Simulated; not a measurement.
# Fe in P-1, not its usual structure: parallel and opposed starts

Aim: find out whether Fe in P-1, not its usual structure carries moments, and which collinear order costs least.

Program: an electronic-structure code. Level of theory: PBEsol; plane-wave spin-polarised DFT, collinear, default PAW files, self-consistent single point. Results are calculated unless marked as measured.

Most raw output is cut from this account.

This is not the structure that Fe takes at ambient pressure and room temperature (bcc); it is a model or a phase of other conditions.

## Step 1: The structure

Symmetry: P-1, No. 2, triclinic system. Conventional cell: a = 2.415 Å, b = 2.647 Å, c = 4.273 Å, α = 89.96°, β = 89.90°, γ = 63.01°. Nearest to Fe lie 12 Fe at 2.42 to 2.69 Å.

## Step 2: Start 1: ferro ++

The density is converged from the given moments; the state reached depends on that start.

All moments start parallel, the simplest order.

File input.yaml:

```yaml
crystal:
  lattice:
    - [2.4153734936, 0.0, 0.0]
    - [1.2012560615, 2.3586740141, 0.0]
    - [0.0072576999, -0.0001609533, 4.2730867543]
  atoms:
    - { symbol: Fe, position: [0.86300463, 0.77051534, 0.7500009], spin: 2.8 }
    - { symbol: Fe, position: [0.13699537, 0.22948466, 0.24999909], spin: 2.8 }
magnetization:
  spin_polarized: true
kpoints:
  mp_grid: { grid: [16, 14, 8] }
hamiltonian:
  xc: pbesol
scf:
  occupations: { method: fermi_dirac, width: 0.1 }
  lower_state_search: "off"
checkpoint:
  write: ground.run
  compress: false
  write_wavefunctions: false
  write_every: 100000
```

Launch:

```sh
dft run input.yaml --threads 4 --pin off --max-ram 8192MiB --backend cpu --events-out ev --progress --plain --runs-dir out
```

Wall time 20 s (4 threads of Arm Neoverse V1, shared host); peak memory 0.88 GiB.

Site moment by atom:

```
atom  site moment (μB)
 Fe1              2.52
 Fe2              2.52
```

The run ends ferromagnetic, with moments up to 2.52 μB.

## Step 3: Start 2: antiferro q=(1/2,1/2,1/2) +−+−

Wavevectors q are in fractions of the reciprocal vectors of the first cell as typed.

Now an order with opposed moments, at the same cutoff and smearing.

The cell is doubled to 4 atoms to hold this order.

input.yaml, the sections that differ from step 2:

```yaml
crystal:
  lattice:
    - [4.8307469872, 0.0, 0.0]
    - [3.6166295551, 2.3586740141, 0.0]
    - [2.4226311935, -0.0001609533, 4.2730867543]
  atoms:
    - { symbol: Fe, position: [0.671244195, 0.77051534, 0.7500009], spin: 2.8 }
    - { symbol: Fe, position: [0.171244195, 0.77051534, 0.7500009], spin: -2.8 }
    - { symbol: Fe, position: [0.82875581, 0.22948466, 0.24999909], spin: 2.8 }
    - { symbol: Fe, position: [0.32875581, 0.22948466, 0.24999909], spin: -2.8 }
kpoints:
  mp_grid: { grid: [13, 14, 8] }
# magnetization, hamiltonian, scf, checkpoint: as in step 2
```

Run time: 43 s. Hardware: 4 threads; peak memory 1.8 GiB.

Site moment by atom:

```
atom  site moment (μB)
 Fe1              1.96
 Fe2             -1.96
 Fe3              1.96
 Fe4             -1.96
```

The run ends antiferromagnetic, with moments up to 1.96 μB, 111 meV an atom above the first run in free energy.

## Step 4: Order 3, typed as antiferro +−

input.yaml, the sections that differ from step 3:

```yaml
crystal:
  lattice:
    - [2.4153734936, 0.0, 0.0]
    - [1.2012560615, 2.3586740141, 0.0]
    - [0.0072576999, -0.0001609533, 4.2730867543]
  atoms:
    - { symbol: Fe, position: [0.86300463, 0.77051534, 0.7500009], spin: 2.8 }
    - { symbol: Fe, position: [0.13699537, 0.22948466, 0.24999909], spin: -2.8 }
kpoints:
  mp_grid: { grid: [16, 14, 8] }
# magnetization, hamiltonian, scf, checkpoint: as in step 3
```

Wall time 47 s (4 threads); peak memory 1.1 GiB.

Site moment by atom:

```
atom  site moment (μB)
 Fe1              2.04
 Fe2             -2.04
```

The run ends antiferromagnetic, with moments up to 2.04 μB, 71.3 meV an atom above the first run in free energy.

## Step 5: Start 4: antiferro q=(0,1/2,1/2) +−−+

The cell is doubled to 4 atoms to hold this order.

input.yaml, the sections that differ from step 4:

```yaml
crystal:
  lattice:
    - [2.4153734936, 0.0, 0.0]
    - [2.402512123, 4.7173480282, 0.0]
    - [1.2085137614, 2.3585130608, 4.2730867543]
  atoms:
    - { symbol: Fe, position: [0.86300463, 0.01025722, 0.7500009], spin: 2.8 }
    - { symbol: Fe, position: [0.86300463, 0.51025722, 0.7500009], spin: -2.8 }
    - { symbol: Fe, position: [0.13699537, 0.989742785, 0.24999909], spin: -2.8 }
    - { symbol: Fe, position: [0.13699537, 0.489742785, 0.24999909], spin: 2.8 }
kpoints:
  mp_grid: { grid: [15, 8, 8] }
# magnetization, hamiltonian, scf, checkpoint: as in step 4
```

Elapsed: 24 s, on 4 threads; peak memory 1.3 GiB.

The run ends antiferromagnetic, with moments up to 2.03 μB, 52.5 meV an atom above the first run in free energy.

## Step 6: Start 5: antiferro q=(0,0,1/2) +−+−

This order needs a doubled cell of 4 atoms.

This run holds the same structure in another cell (b 5.294 → 2.647 Å, c 5.028 → 8.546 Å, α 58.2 → 90.0°, β 76.1 → 89.9°).

input.yaml, the sections that differ from step 5:

```yaml
crystal:
  lattice:
    - [2.4153734936, 0.0, 0.0]
    - [1.2012560615, 2.3586740141, 0.0]
    - [0.0145153998, -0.0003219066, 8.5461735086]
  atoms:
    - { symbol: Fe, position: [0.86300463, 0.77051534, 0.37500045], spin: 2.8 }
    - { symbol: Fe, position: [0.86300463, 0.77051534, 0.87500045], spin: -2.8 }
    - { symbol: Fe, position: [0.13699537, 0.22948466, 0.124999545], spin: 2.8 }
    - { symbol: Fe, position: [0.13699537, 0.22948466, 0.624999545], spin: -2.8 }
kpoints:
  mp_grid: { grid: [16, 14, 4] }
# magnetization, hamiltonian, scf, checkpoint: as in step 5
```

Wall time 22 s (4 threads); peak memory 1.2 GiB.

The run ends antiferromagnetic, with moments up to 2.20 μB, 22.5 meV an atom above the first run in free energy.

## Step 7: Run 6 (antiferro q=(0,0,1/2) +−−+)

The cell is doubled to 4 atoms to hold this order.

input.yaml, the sections that differ from step 6:

```yaml
crystal:
  lattice:
    - [2.4153734936, 0.0, 0.0]
    - [1.2012560615, 2.3586740141, 0.0]
    - [0.0145153998, -0.0003219066, 8.5461735086]
  atoms:
    - { symbol: Fe, position: [0.86300463, 0.77051534, 0.37500045], spin: 2.8 }
    - { symbol: Fe, position: [0.86300463, 0.77051534, 0.87500045], spin: -2.8 }
    - { symbol: Fe, position: [0.13699537, 0.22948466, 0.124999545], spin: -2.8 }
    - { symbol: Fe, position: [0.13699537, 0.22948466, 0.624999545], spin: 2.8 }
# magnetization, kpoints, hamiltonian, scf, checkpoint: as in step 6
```

It took 22 s on 4 threads; peak memory 1.2 GiB.

The run ends antiferromagnetic, with moments up to 2.20 μB, 22.5 meV an atom above the first run in free energy.

## Step 8: The states side by side

Lowest of the starts tried; no proof of the ground state. Ranking, by row:

```
                   typed order        final state  order kept  energy over the lowest (meV an atom)  energy (meV a magnetic atom)  largest moment (μB)  net moment (μB a cell)  atoms
                      ferro ++      ferromagnetic         yes                                     0                             0                2.522                   5.029      2
    antiferro q=(0,0,1/2) +--+  antiferromagnetic         yes                                 22.45                         22.45                2.203                       0      4
    antiferro q=(0,0,1/2) +-+-  antiferromagnetic         yes                                 22.46                         22.46                2.203                       0      4
  antiferro q=(0,1/2,1/2) +--+  antiferromagnetic         yes                                 52.51                         52.51                2.034                       0      4
                  antiferro +-  antiferromagnetic         yes                                 71.28                         71.28                2.039                       0      2
antiferro q=(1/2,1/2,1/2) +-+-  antiferromagnetic         yes                                   111                           111                1.958                       0      4
```

## Step 9: Do the couplings give these energies?

Couplings from a run on the lowest state (constrained moments), the nearest shells, then any above a tenth of the largest J:

```
 pair  distance (Å)  mean J (meV)  range within the shell (meV)
Fe–Fe          2.42          23.6                             0
Fe–Fe          2.49          7.19                             0
Fe–Fe          2.65          8.28                          0.30
Fe–Fe          2.68          11.5                          0.35
Fe–Fe          2.69          11.2                             0
Fe–Fe          3.46          2.37                         0.074
Fe–Fe          3.47          1.95                         0.065
Fe–Fe          4.05        0.0799                             0
Fe–Fe          4.27         -6.33                             0
Fe–Fe          4.38         -3.19                         0.043
Fe–Fe          4.39         -3.05                         0.044
Fe–Fe          4.71         -4.11                          0.21
Fe–Fe          4.83         -6.55                             0
Fe–Fe          7.25          3.15                             0
```

With E = −Σ J e·e over ordered pairs, summed pair by pair out to 8.31 Å, the orders cost (meV a magnetic atom):

```
                   typed order  self-consistent  from the couplings
                      ferro ++              0.0                 0.0
    antiferro q=(0,0,1/2) +--+             22.5                 7.6
    antiferro q=(0,0,1/2) +-+-             22.5                 7.7
  antiferro q=(0,1/2,1/2) +--+             52.5                70.7
                  antiferro +-             71.3                80.5
antiferro q=(1/2,1/2,1/2) +-+-            111.0               141.2
```

## Step 10: Outcome

| Item | Value |
| --- | --- |
| lowest state found | ferromagnetic (typed ferro ++) |
| largest site moment in that state | 2.52 μB |
| net moment a cell in that state | 5.03 μB |
| next state | antiferromagnetic, 22.5 meV a magnetic atom higher |

Of the runs that finished, the ferromagnetic state from the start «ferro ++» lies lowest, with moments up to 2.52 μB, 22 meV a magnetic atom below the next, an antiferromagnetic state. A coupling run on the lowest state with moments reads a negative rotation (-28 meV a cell at q = (0.00, 0.00, 0.25) of its cell, a point of a coarse mesh), so another order, collinear or not, may lie lower; for orders in the ranking the self-consistent energies outweigh this reading. The couplings rank the orders as the self-consistent runs do; the largest miss is 30.3 meV, on an order at 111 meV. These are free energies at a smearing of 0.1 eV; extrapolated to zero width the step to the next state is 27.7 meV a magnetic atom.

**Limits.** The k meshes of the cells are not all equivalent, which blurs small differences. Only free energies at a smearing of 0.1 eV are compared; with states at the Fermi level the differences shift at zero width. Only 6 distinct collinear end states were compared; further patterns, canted and longer-period orders are not in the ranking. The cell is a computed entry of a database, at its computed volume; whether it is the phase that this substance takes at low temperature was not checked, so the results belong to this structure alone. The program's own search for lower states was off in the run that this rests on.

[Logs and program files are shortened in this print: banners, set-up blocks, solver, clock and traceback lines can be left out without a mark of their own.]

[Logs are printed without paths, hosts, clocks, repeated set-up lines and the standing remarks that a program may print on its own settings, such as how far it seeks lower states.]

[Hosts, paths, dates, database ids (printed as entryN), source tags and the programs' standing remarks are cut or masked in the printed files.]

[Where a cell is said to come from a database of computed structures, the database is the Materials Project.]
